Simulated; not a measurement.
# Charge state −1 of Li_Si in SiC (P6_3mc), part 2 of 2

Wanted: the geometry of Li_Si at charge −1 in SiC (P6_3mc), and the states that it brings. We take a cell of 108 host atoms with 1 Si taken out and 1 Li put in.

Plane-wave PAW DFT, r2SCAN; relaxation and single points of a defect supercell at fixed charge in a uniform background.

So far: Set-up; Relaxing the atoms, r2SCAN.

### Step 2. Relaxing the atoms, r2SCAN (continued)

Level of this step: plane-wave PAW DFT, r2SCAN; relaxation of all atoms of a defect supercell at fixed charge in a uniform background; PAW set soft_1.

The steps of the relaxation:

| step | energy less that of the first step (eV) | largest force component (eV/Å) |
| --- | --- | --- |
| 1 | 0.0000 | 3.2594 |
| 2 | -3.4797 | 1.2485 |
| 3 | -4.3358 | 0.5689 |
| 4 | -4.5367 | 0.2210 |
| 5 | -4.5485 | 0.2691 |
| 6 | -4.5570 | 0.0743 |
| 7 | -4.5558 | 0.2140 |
| 8 | -4.5594 | 0.0132 |

Relaxation step 7 was tried and not accepted.

The atoms that moved most (Å, from the sites as typed, ahead of the random displacement, the mean shift of all atoms taken out):

| atom | dx | dy | dz | length |
| --- | --- | --- | --- | --- |
| C71 | -0.161 | 0.093 | 0.062 | 0.196 |
| C104 | -0.007 | 0.001 | -0.184 | 0.184 |
| C59 | -0.016 | -0.131 | 0.032 | 0.136 |
| C107 | 0.102 | 0.079 | 0.034 | 0.134 |
| Li101 | 0.019 | -0.006 | 0.049 | 0.053 |
| Si29 | -0.036 | 0.016 | 0.009 | 0.040 |
| Si89 | -0.028 | 0.023 | 0.006 | 0.037 |
| Si99 | 0.003 | 0.003 | -0.034 | 0.034 |

The largest force component ends at 0.0132 eV/Å, within the tolerance of 0.02 eV/Å. The energy fell by 4.56 eV, counted from the randomly displaced start.

Neighbours of Li101 at the end:

| atom | distance (Å) |
| --- | --- |
| C107 | 1.990 |
| C59 | 2.000 |
| C71 | 2.085 |
| C104 | 2.127 |
| Si99 | 3.010 |
| Si51 | 3.014 |
| Si29 | 3.024 |
| Si89 | 3.031 |
| Si63 | 3.059 |
| Si5 | 3.061 |
| Si53 | 3.073 |

### Step 3. Levels and charges at this geometry

Defect states can disperse in a cell of this size, so the energy is taken again at a 2×2×2 shifted mesh, on the relaxed structure. This run also reports how far each state near the gap is spread, and the spin density at the nuclei.

The sampling is now a 2×2×2 shifted mesh.

File qm1_M2.point/input.yaml:

```yaml
crystal:
  checkpoint: "../qm1_M2.relax.run"
  host: checkpoint
total_charge: -1
basis:
  ecutwfc: 500
  xc_grid: 2
hamiltonian:
  xc: r2scan
  pseudopotentials: { kind: paw, paw: { folder: soft_1 } }
kpoints:
  mp_grid: { grid: [2, 2, 2], shift: [0.5, 0.5, 0.5] }
magnetization:
  spin_polarized: true
  initial_magnetization: 2
  spin_locking: { lock_magnetization: hard }
scf:
  occupations: { method: fermi_dirac, width: 0.01 }
  max_iter: 60
output:
  forces: true
  eigenvalues: true
  charged_corrections:
    epsilon: [7.09, 7.09, 7.35]
    static_epsilon: [10.43, 10.43, 10.95]
    defect_position: [0.666667, 0.666667, 0.499722]
  eigenstates: { localisation: true }
  populations: true
  efg: {}
  band_densities: [{ bands: [v1, v1] }, { bands: [c1, c1] }]
  write_density: true
  write_potential: true
  volumetric_format: npy
  elf: true
checkpoint:
  read: "../qm1_M2.relax.run"
  write: "../qm1_M2.point.run"
  compress: false
  write_wavefunctions: false
  write_every: 100000
```

Started as:

```bash
$ dft run input.yaml --threads 4 --pin off --max-ram 15073MiB --backend cpu --events-out ev --progress --plain --runs-dir out
```

Numbers of over 12 decimals in the logs are rounded to 6 here.

The program printed:

```text
[...]
crystal.checkpoint: the structure is that of <dir>, a `relax` run, at its step 8: its result, under r2scan at a charge of -1 e; 108 atoms read, 0 with a starting moment; crystal.structure_sha256 for this input is
[...]
Crystal: 108 atoms, lattice volume = 1116.095 Å³
Basis set: ecut = 500 eV, 28399 PW (Γ), exchange–correlation on 144×144×240 points (8 copies of the dense FFT grid, shifted against one another)
Bands: 325, of which v1, the nominal top of the filled ones, is band 216 counted from 1 (215 counted from 0)
Symmetry: 1 space group operations
[...]
k-points: 4 of 8 (time reversal used)
[...]
Stability of the state it starts from, as read at its close in the collinear treatment: not read, because the mixer in use, unlike msr1, does not test its closes by its own steps (another_mixer); its run was given moments
Starting moments: Σ|m| = 2 μB on 108 of 108 sites; this step starts from the density that it was given
[...]
SCF iter  16: F=-47682.580109 eV  HF=-47682.580109 eV  |F-HF|=3.71e-10  |Δ(HF+E_count)|=   6.37e-9  Δρ=3.82e-7 (↑3.47e-7 ↓3.82e-7)  dr2=4.32e-9  dr2_τ=3.57e-11  dr2_m=2.40e-10  M=2.000 μB ∫|m|=2.272 μB  ethr=6.94e-12  ⟨swp⟩=8.0  Hψ=13501  notcnv=0
SCF 1 converged in 16 iterations: F = -47682.580109 eV  dr2 = 4.32e-9
[...]
this state was not tested for a lower state beside it, because the mixer in use, unlike msr1, does not test its closes by its own steps (another_mixer; see scf.mixing.algorithm and scf.lower_state_search)
SCF converged after 16 iterations
Magnetization: 2.0000 μB (217.0000 up, 215.0000 down)
Absolute magnetization: 2.2767 μB (∫|ρ↑−ρ↓|, with the PAW one-centre terms)
[...]
Per-site moments (μB) at R_I (Å): [(-2.218529019939408e-5, 0.776193), (-0.000418515, 0.774746), (-0.000811068, 0.776476), [... 105 left out ...]
Free energy (F): -47682.580109 eV
[...]
Internal energy: -47682.580032 eV  (E = F + TS)
E sigma→0 (E₀):  -47682.580070 eV
Entropy (-TS):   -0.000077 eV (-0.001 meV/atom)
Fermi energy:    10.150464 (↑ 10.733515, ↓ 10.150464) eV
[...]
--- Forces (eV/Å), atoms counted from 1 ---
  atom   1  Si     0.04559776    -0.02289892     0.07182171
  atom   2  Si    -0.05148164     0.03482074    -0.00032895
  [... 2 atoms left out ...]
  atom   5  Si    -0.34854479     0.23625318    -0.37007981
  [... 23 atoms left out ...]
  atom  29  Si     0.23602200    -0.14010323    -0.15190822
  [... 21 atoms left out ...]
  atom  51  Si     0.01432907    -0.05166878     0.24054659
  [... 7 atoms left out ...]
  atom  59  C      0.20043769    -0.18534494     0.35429526
  [... 11 atoms left out ...]
  atom  71  C     -0.08664581     0.03416207    -0.03763241
  [... 17 atoms left out ...]
  atom  89  Si     0.22994917    -0.12847095    -0.14650425
  [... 9 atoms left out ...]
  atom  99  Si     0.02392231    -0.01037556     0.26640610
  [... 1 atom left out ...]
  atom 101  Li    -0.17373955     0.10502251    -0.38291101
  [... 2 atoms left out ...]
  atom 104  C     -0.04964924     0.04198543     0.18259039
  [... 2 atoms left out ...]
  atom 107  C      0.28378029    -0.11092509     0.33769211
  [... 1 atom left out ...]
  max |Σ_I F_I| component: 8.80e-2 eV/Å
--- PAW observables at the nuclei: V_zz in 10²¹ V/m², potentials from the cell's mean, atoms counted from 1 ---
  [... 8 lines on atoms farther from the defect left out ...]
  atom   5  Si V_zz =    -2.017613   η = 0.2575   by run symmetry: allowed
            electrostatic potential = -1361.651214 V   contact ρ = 12850.742165 e/Å³   contact ρ_s (e/Å³): all electrons -0.143643, valence -0.135850
  [... 46 lines on atoms farther from the defect left out ...]
  atom  29  Si V_zz =    -2.045673   η = 0.0569   by run symmetry: allowed
[...]
atom  51  Si V_zz =    -1.889084   η = 0.1229   by run symmetry: allowed
[...]
atom  59  C  V_zz =    +0.499767   η = 0.3524   by run symmetry: allowed
[...]
atom  71  C  V_zz =    +1.914930   η = 0.0802   by run symmetry: allowed
[...]
atom  89  Si V_zz =    -1.956198   η = 0.0942   by run symmetry: allowed
[...]
atom  99  Si V_zz =    -2.004011   η = 0.0517   by run symmetry: allowed
[...]
atom 101  Li V_zz =    +0.099972   η = 0.8527   by run symmetry: allowed
[...]
atom 104  C  V_zz =    +0.996665   η = 0.0337   by run symmetry: allowed
[...]
atom 107  C  V_zz =    +0.271364   η = 0.5342   by run symmetry: allowed
[...]
F Makov-Payne    = n/a  (the rows are of the electrons' constant alone; dft place-levels tells what screens the charge)
[...]
--- Band table (eV; the first three rows and the last of 8) ---
[...]
[... further k-points left out ...]
--- Löwdin populations: 108 sites ---
  site symbol       q [e]    m [muB]
     0     Si      2.9399    -0.0001
     1     Si      2.9386    -0.0011
  [... 2 atoms left out ...]
     4     Si      2.9444    -0.0161
  [... 23 atoms left out ...]
    28     Si      2.9503    -0.0120
  [... 21 atoms left out ...]
    50     Si      2.9567    -0.0124
  [... 7 atoms left out ...]
    58      C      5.0314     0.3540
  [... 11 atoms left out ...]
    70      C      4.9320     0.5596
  [... 17 atoms left out ...]
    88     Si      2.9504    -0.0133
  [... 9 atoms left out ...]
    98     Si      2.9558    -0.0113
  [... 1 atom left out ...]
   100     Li      2.2916    -0.0070
  [... 2 atoms left out ...]
   103      C      4.9877     0.4109
  [... 2 atoms left out ...]
   106      C      5.0484     0.3181
  [... 1 atom left out ...]
  spilling = 0.010362 (of n_electrons = 432.000000)
--- Band densities, each state counted as filled ---
  window                                       electrons  max residual (eV)  cut levels
  bands: [v1, v1]                    1.000000 + 1.000000             3.5e-4           0
  bands: [c1, c1]                    1.000000 + 1.000000             2.3e-4           0
```

Elapsed: 12 min, on 4 threads of Arm Neoverse V1, shared host; peak memory 9.2 GiB.

The column dr2 measures how far the density is from self-consistency, as an energy; F and HF (Harris–Foulkes) agree once it is small.

Under r2SCAN at a 2×2×2 shifted mesh the largest force component on this structure is 0.53 eV/Å, so it isn't at rest in these settings.

From eigenstates.tsv, first k-point; energies on the run's zero. The participation number counts the atoms that a state is spread over, of 108; bands count from 0.

| spin | band | energy (eV) | occupation | participation | largest share on | share |
| --- | --- | --- | --- | --- | --- | --- |
| down | 209 | 8.655 | 1.00 | 76.0 | C59 | 0.03 |
| down | 210 | 8.721 | 1.00 | 72.8 | C92 | 0.04 |
| down | 211 | 8.802 | 1.00 | 73.1 | C56 | 0.03 |
| down | 212 | 8.921 | 1.00 | 77.8 | C20 | 0.02 |
| down | 213 | 9.164 | 1.00 | 19.7 | C107 | 0.12 |
| down | 214 | 9.579 | 1.00 | 9.8 | C107 | 0.22 |
| down | 215 | 10.221 | 0.00 | 8.2 | C104 | 0.30 |
| down | 216 | 10.424 | 0.00 | 6.7 | C71 | 0.35 |
| down | 217 | 12.130 | 0.00 | 80.7 | Si76 | 0.02 |
| down | 218 | 12.169 | 0.00 | 85.2 | Si4 | 0.02 |
| down | 219 | 12.444 | 0.00 | 85.1 | Si75 | 0.02 |
| up | 211 | 8.704 | 1.00 | 60.5 | C20 | 0.04 |
| up | 212 | 8.820 | 1.00 | 71.9 | C95 | 0.03 |
| up | 213 | 8.864 | 1.00 | 56.5 | C104 | 0.06 |
| up | 214 | 9.019 | 1.00 | 26.5 | C107 | 0.14 |
| up | 215 | 9.364 | 1.00 | 12.0 | C71 | 0.20 |
| up | 216 | 9.456 | 1.00 | 9.2 | C104 | 0.30 |
| up | 217 | 12.117 | 0.00 | 82.9 | Si76 | 0.02 |
| up | 218 | 12.150 | 0.00 | 86.7 | Si4 | 0.02 |
| up | 219 | 12.430 | 0.00 | 86.8 | Si75 | 0.02 |
| up | 220 | 12.462 | 0.00 | 78.7 | Si87 | 0.03 |
| up | 221 | 12.706 | 0.00 | 100.0 | Si18 | 0.02 |

Under r2SCAN at the first k-point of a 2×2×2 shifted mesh, the highest filled state is spin down, spread over 10 of 108 atoms, and the lowest empty one, 0.64 eV above it, is spin down, spread over 8 of 108 atoms.

Löwdin populations of the atoms near the centre, and their excess over far atoms of the same element, which can also hold differences between inequivalent host sites (the log counts sites from 0):

| atom | distance from the centre (Å) | electrons | excess |
| --- | --- | --- | --- |
| Li101 | 0.05 | 2.292 | - |
| C107 | 2.02 | 5.048 | 0.067 |
| C59 | 2.02 | 5.031 | 0.050 |
| C104 | 2.08 | 4.988 | 0.006 |
| C71 | 2.08 | 4.932 | -0.049 |
| Si29 | 3.04 | 2.950 | 0.001 |
| Si89 | 3.04 | 2.950 | 0.001 |
| Si51 | 3.06 | 2.957 | 0.007 |

The largest moments in the atoms' spheres: C71 0.29, C104 0.21, C59 0.18, C107 0.17, C47 0.06, C35 0.06 μB.

Contact couplings A = (2/3) μ0 ge μB gN μN ρs / (2S h), for each element's most abundant magnetic isotope:

| atom | isotope | distance from the centre (Å) | contact spin density (e/Å³) | A (MHz) |
| --- | --- | --- | --- | --- |
| C71 | 13C | 2.08 | 0.439 | 36.5 |
| C104 | 13C | 2.08 | 0.366 | 30.5 |
| C59 | 13C | 2.02 | 0.286 | 23.8 |
| C107 | 13C | 2.02 | 0.247 | 20.6 |
| Si65 | 29Si | 3.09 | -0.184 | 12.1 |
| Si77 | 29Si | 3.08 | -0.182 | 12.0 |
| Si63 | 29Si | 3.09 | -0.180 | 11.8 |
| Si53 | 29Si | 3.07 | -0.156 | 10.3 |
| Si5 | 29Si | 3.06 | -0.144 | 9.5 |
| Si62 | 29Si | 3.08 | -0.134 | 8.8 |

Spin density in the ac plane at fractional y = 0.667, through the centre, with atoms of Si and C and Li within 0.45 Å of it.

Ten even steps from '0' (-0.01 e/Å³) to '9' (0.28 e/Å³), each cell a mean:
```
00000000000000000000000000
00000000000000000000000000
00000000000000000000000000
00000000000000000000000000
00000000000000000000000000
00000000000000000000000000
00000000000000000000000000
00000000000000000000000000
00000000000000000000000000
00000000000000000000000000
00000000000001110000110000
00000000000001110000110000
00000000000000000000000000
00000000000000002321000000
00000000000000015961000000
00000000000000003641000000
00000000000000002321000000
00000000000000000000000000
00000000000000000000000000
00000000000000000000000000
00000000000000000000000000
00000000000000000000000000
00000000000000000000000000
00000000000000000000000000
```
Columns run along a (9.2 Å), rows up along c (15.1 Å). Atoms in or near the plane, at fractional coordinates: Si at (0.00, 0.50), Si at (0.00, 0.00), C at (0.00, 0.87), C at (0.00, 0.37), Si at (0.33, 0.50), Si at (0.33, 0.00), C at (0.33, 0.87), C at (0.33, 0.37), Li at (0.67, 0.50), Si at (0.67, 0.00), C at (0.67, 0.87), C at (0.67, 0.36).

Electrostatic potential energy in the ac plane at fractional y = 0.667, through the centre, with atoms of Si and C and Li within 0.45 Å of it. With pseudopotentials it is smooth inside the atoms' cores, unlike the true potential.

Ten even steps from '0' (-26 eV) to '9' (13 eV), each cell a mean:
```
21589862112799851213899731
57899997557999986568999986
02788883003888971005888850
13776775115776773126766762
99876789999877789999877899
99999999999999999999999999
99988899999988899999988999
99876789999866789999866799
99877789999877789999877899
99999999999999999999999999
46899986447899998789999874
41589851331699983027999712
21689962112799996458999731
57999997558999999899999986
02798883004899983127998850
14776774115876771016866762
99877789999877898789877899
99999999999999999999999999
99988899999988899999988999
99876789999866789998766899
99877789999877889998877899
99999999999999999999999999
46899986446899985457899875
41488851331688841412788722
```
Columns run along a (9.2 Å; values clipped at the 3rd and 97th percentile), rows up along c (15.1 Å). Atoms in or near the plane, at fractional coordinates: Si at (0.00, 0.50), Si at (0.00, 0.00), C at (0.00, 0.87), C at (0.00, 0.37), Si at (0.33, 0.50), Si at (0.33, 0.00), C at (0.33, 0.87), C at (0.33, 0.37), Li at (0.67, 0.50), Si at (0.67, 0.00), C at (0.67, 0.87), C at (0.67, 0.36).

ELF in the ac plane at fractional y = 0.667, through the centre, with atoms of Si and C and Li within 0.45 Å of it. It is the smooth field of the valence electrons, not physical close to the nuclei.

Ten even steps from '_' (0.03) to '@' (0.90), each cell a mean:
```
++====------============----======++======----======
@@@@**::__..++%%@@@@%%==..__::**@@@@@@##--____--##@@
--**%%++::==####----####==::++%%**--++%%##----##%%==
==##@@##--**@@%%++++%%%%**==##@@##==**@@%%==++%%@@**
==++==--::--==++====++==--::--==++==++++==----======
____..==++==::________::==++--..______..--++++--____
__..==##@@%%++..____::++%%%%##==______--**%%%%**::__
__::**@@@@@@**::____--##@@@@@@++..__..==%%@@@@%%==__
____::==++++--..____..--==++==::______::==++++--..__
__..::--==--::..____..::====--..______..--====--::..
::==**********==::::++####**++::______::**##****++--
--==##%%##%%%%==--::++%%%%##++__--%%++__==##%%%%++--
++====------========--==--::..__..==::__..--====--==
@@%%**::__..++%%@@@@%%==..__::++******++::__..==##@@
--**%%++::++%%##--==####==--**%%##++**%%##----##%%==
==##@@##--**@@%%++++%%%%++==##@@**::++@@%%==++%%%%**
==++==--::--==++====++==--::==**********++--::==++++
____..==++==::________::==++--..______..::====::____
__..==##@@%%++..____..**%%%%##--______::**%%%%**::__
__::**@@@@@@**::____--##@@@@%%++..__..==%%@@@@%%==__
____::==++++--..____..--++++==::______::==++++==..__
__..::--==--::..____..::--==--::..____..--====--..__
::==**********++::::++**********==::--**********++--
--==##%%##%%%%==----++%%%%##%%##------**%%####%%**--
```
Columns run along a (9.2 Å), rows up along c (15.1 Å). Atoms in or near the plane, at fractional coordinates: Si at (0.00, 0.50), Si at (0.00, 0.00), C at (0.00, 0.87), C at (0.00, 0.37), Si at (0.33, 0.50), Si at (0.33, 0.00), C at (0.33, 0.87), C at (0.33, 0.37), Li at (0.67, 0.50), Si at (0.67, 0.00), C at (0.67, 0.87), C at (0.67, 0.36).

From the caveats of place-levels on the r2SCAN run of this state at a 2×2×2 shifted mesh, each cut to its opening words:

- charge −1 (2 μB): it parts from the run at its places by a charge that spreads by about 1.6 Å along one vector (1.4 Å or more is wide), by its potential at epsilon [7.09, 7.09, [...]
- charge −1 (2 μB): the host's ions (past the first shell or, of a walk that freed a part, those that it held) aren't shown at rest: they stand up to 0.035 Å off their sites, 0.65 [...]
- charge −1 (2 μB): its sublattices stand up to 0.0086 Å off the host's, which by the two runs' forces adds about +0.01 eV to its energy against the host's, and moves the band [...]
- charge −1 (2 μB): flagged: stability check not made

### Step 4. What came out

| Property | Result |
| --- | --- |
| charge | −1 |
| total moment | 2.00 μB, locked in the input |
| energy gained in the first finished relaxation of this state as set up | 4.56 eV, from the randomly displaced start |
| largest displacement from the ideal sites | 0.20 Å |
| neighbours of Li101 | C 1.99, C 2.00, C 2.08, C 2.13, Si 3.01, Si 3.01, Si 3.02, Si 3.03, Si 3.06, Si 3.06, Si 3.07 Å |
| correction by place-levels, image charge and alignment (r2SCAN) | 0.29 eV |
| move of Li101 off its site | 0.05 Å |
| highest filled state at the first k-point | spin down, spread over 10 of 108 atoms |
| lowest empty state at the first k-point | 0.64 eV above it, spin down, spread over 8 of 108 atoms |
| largest moment in an atom's sphere | 0.29 μB on C71 |

In words: At charge −1 the cell relaxes by 4.56 eV from its start (a figure that depends in part on that start) in its first finished relaxation; after the last one (r2SCAN) atoms stand up to 0.20 Å from the ideal sites; at the first k-point the highest filled state is spread over 10 of 108 atoms and the lowest empty one lies 0.64 eV above it. place-levels (r2SCAN) holds charge −1 at 2 μB (lowest) and 0 μB (0.32 eV over the lowest), and puts (0/−1) at 0.80 eV and (−1/−2) at 1.31 eV above the valence top, with a gap of 2.37 eV. The energy fell by 4.559 eV from the randomly displaced start; against the sites as typed, C71 ends farthest off, by 0.20 Å, once the mean shift is taken out. Against a neutral run at the same places, place-levels reads the difference in charge as wide (1.58 Å where it is widest against the cell, wide from 1.39 Å); the carrier so read can be that of either run. Keep in mind: r2SCAN makes the gap too small and tends to spread out bound carriers; force components of up to 0.53 eV/Å remain in a run at the final settings.

[Logs are printed without paths, hosts, clocks, repeated set-up lines and the standing remarks that a program may print on its own settings, such as how far it seeks lower states.]

[Hosts, paths, dates, database ids (printed as entryN), source tags and the programs' standing remarks are cut or masked in the printed files.]

[A defect's name tells the site on which it was built; relaxed atoms can leave that site.]

[For some hosts the program warned that the k-mesh of the response run may be too coarse for force constants and the static dielectric constant; such warnings are not shown here.]
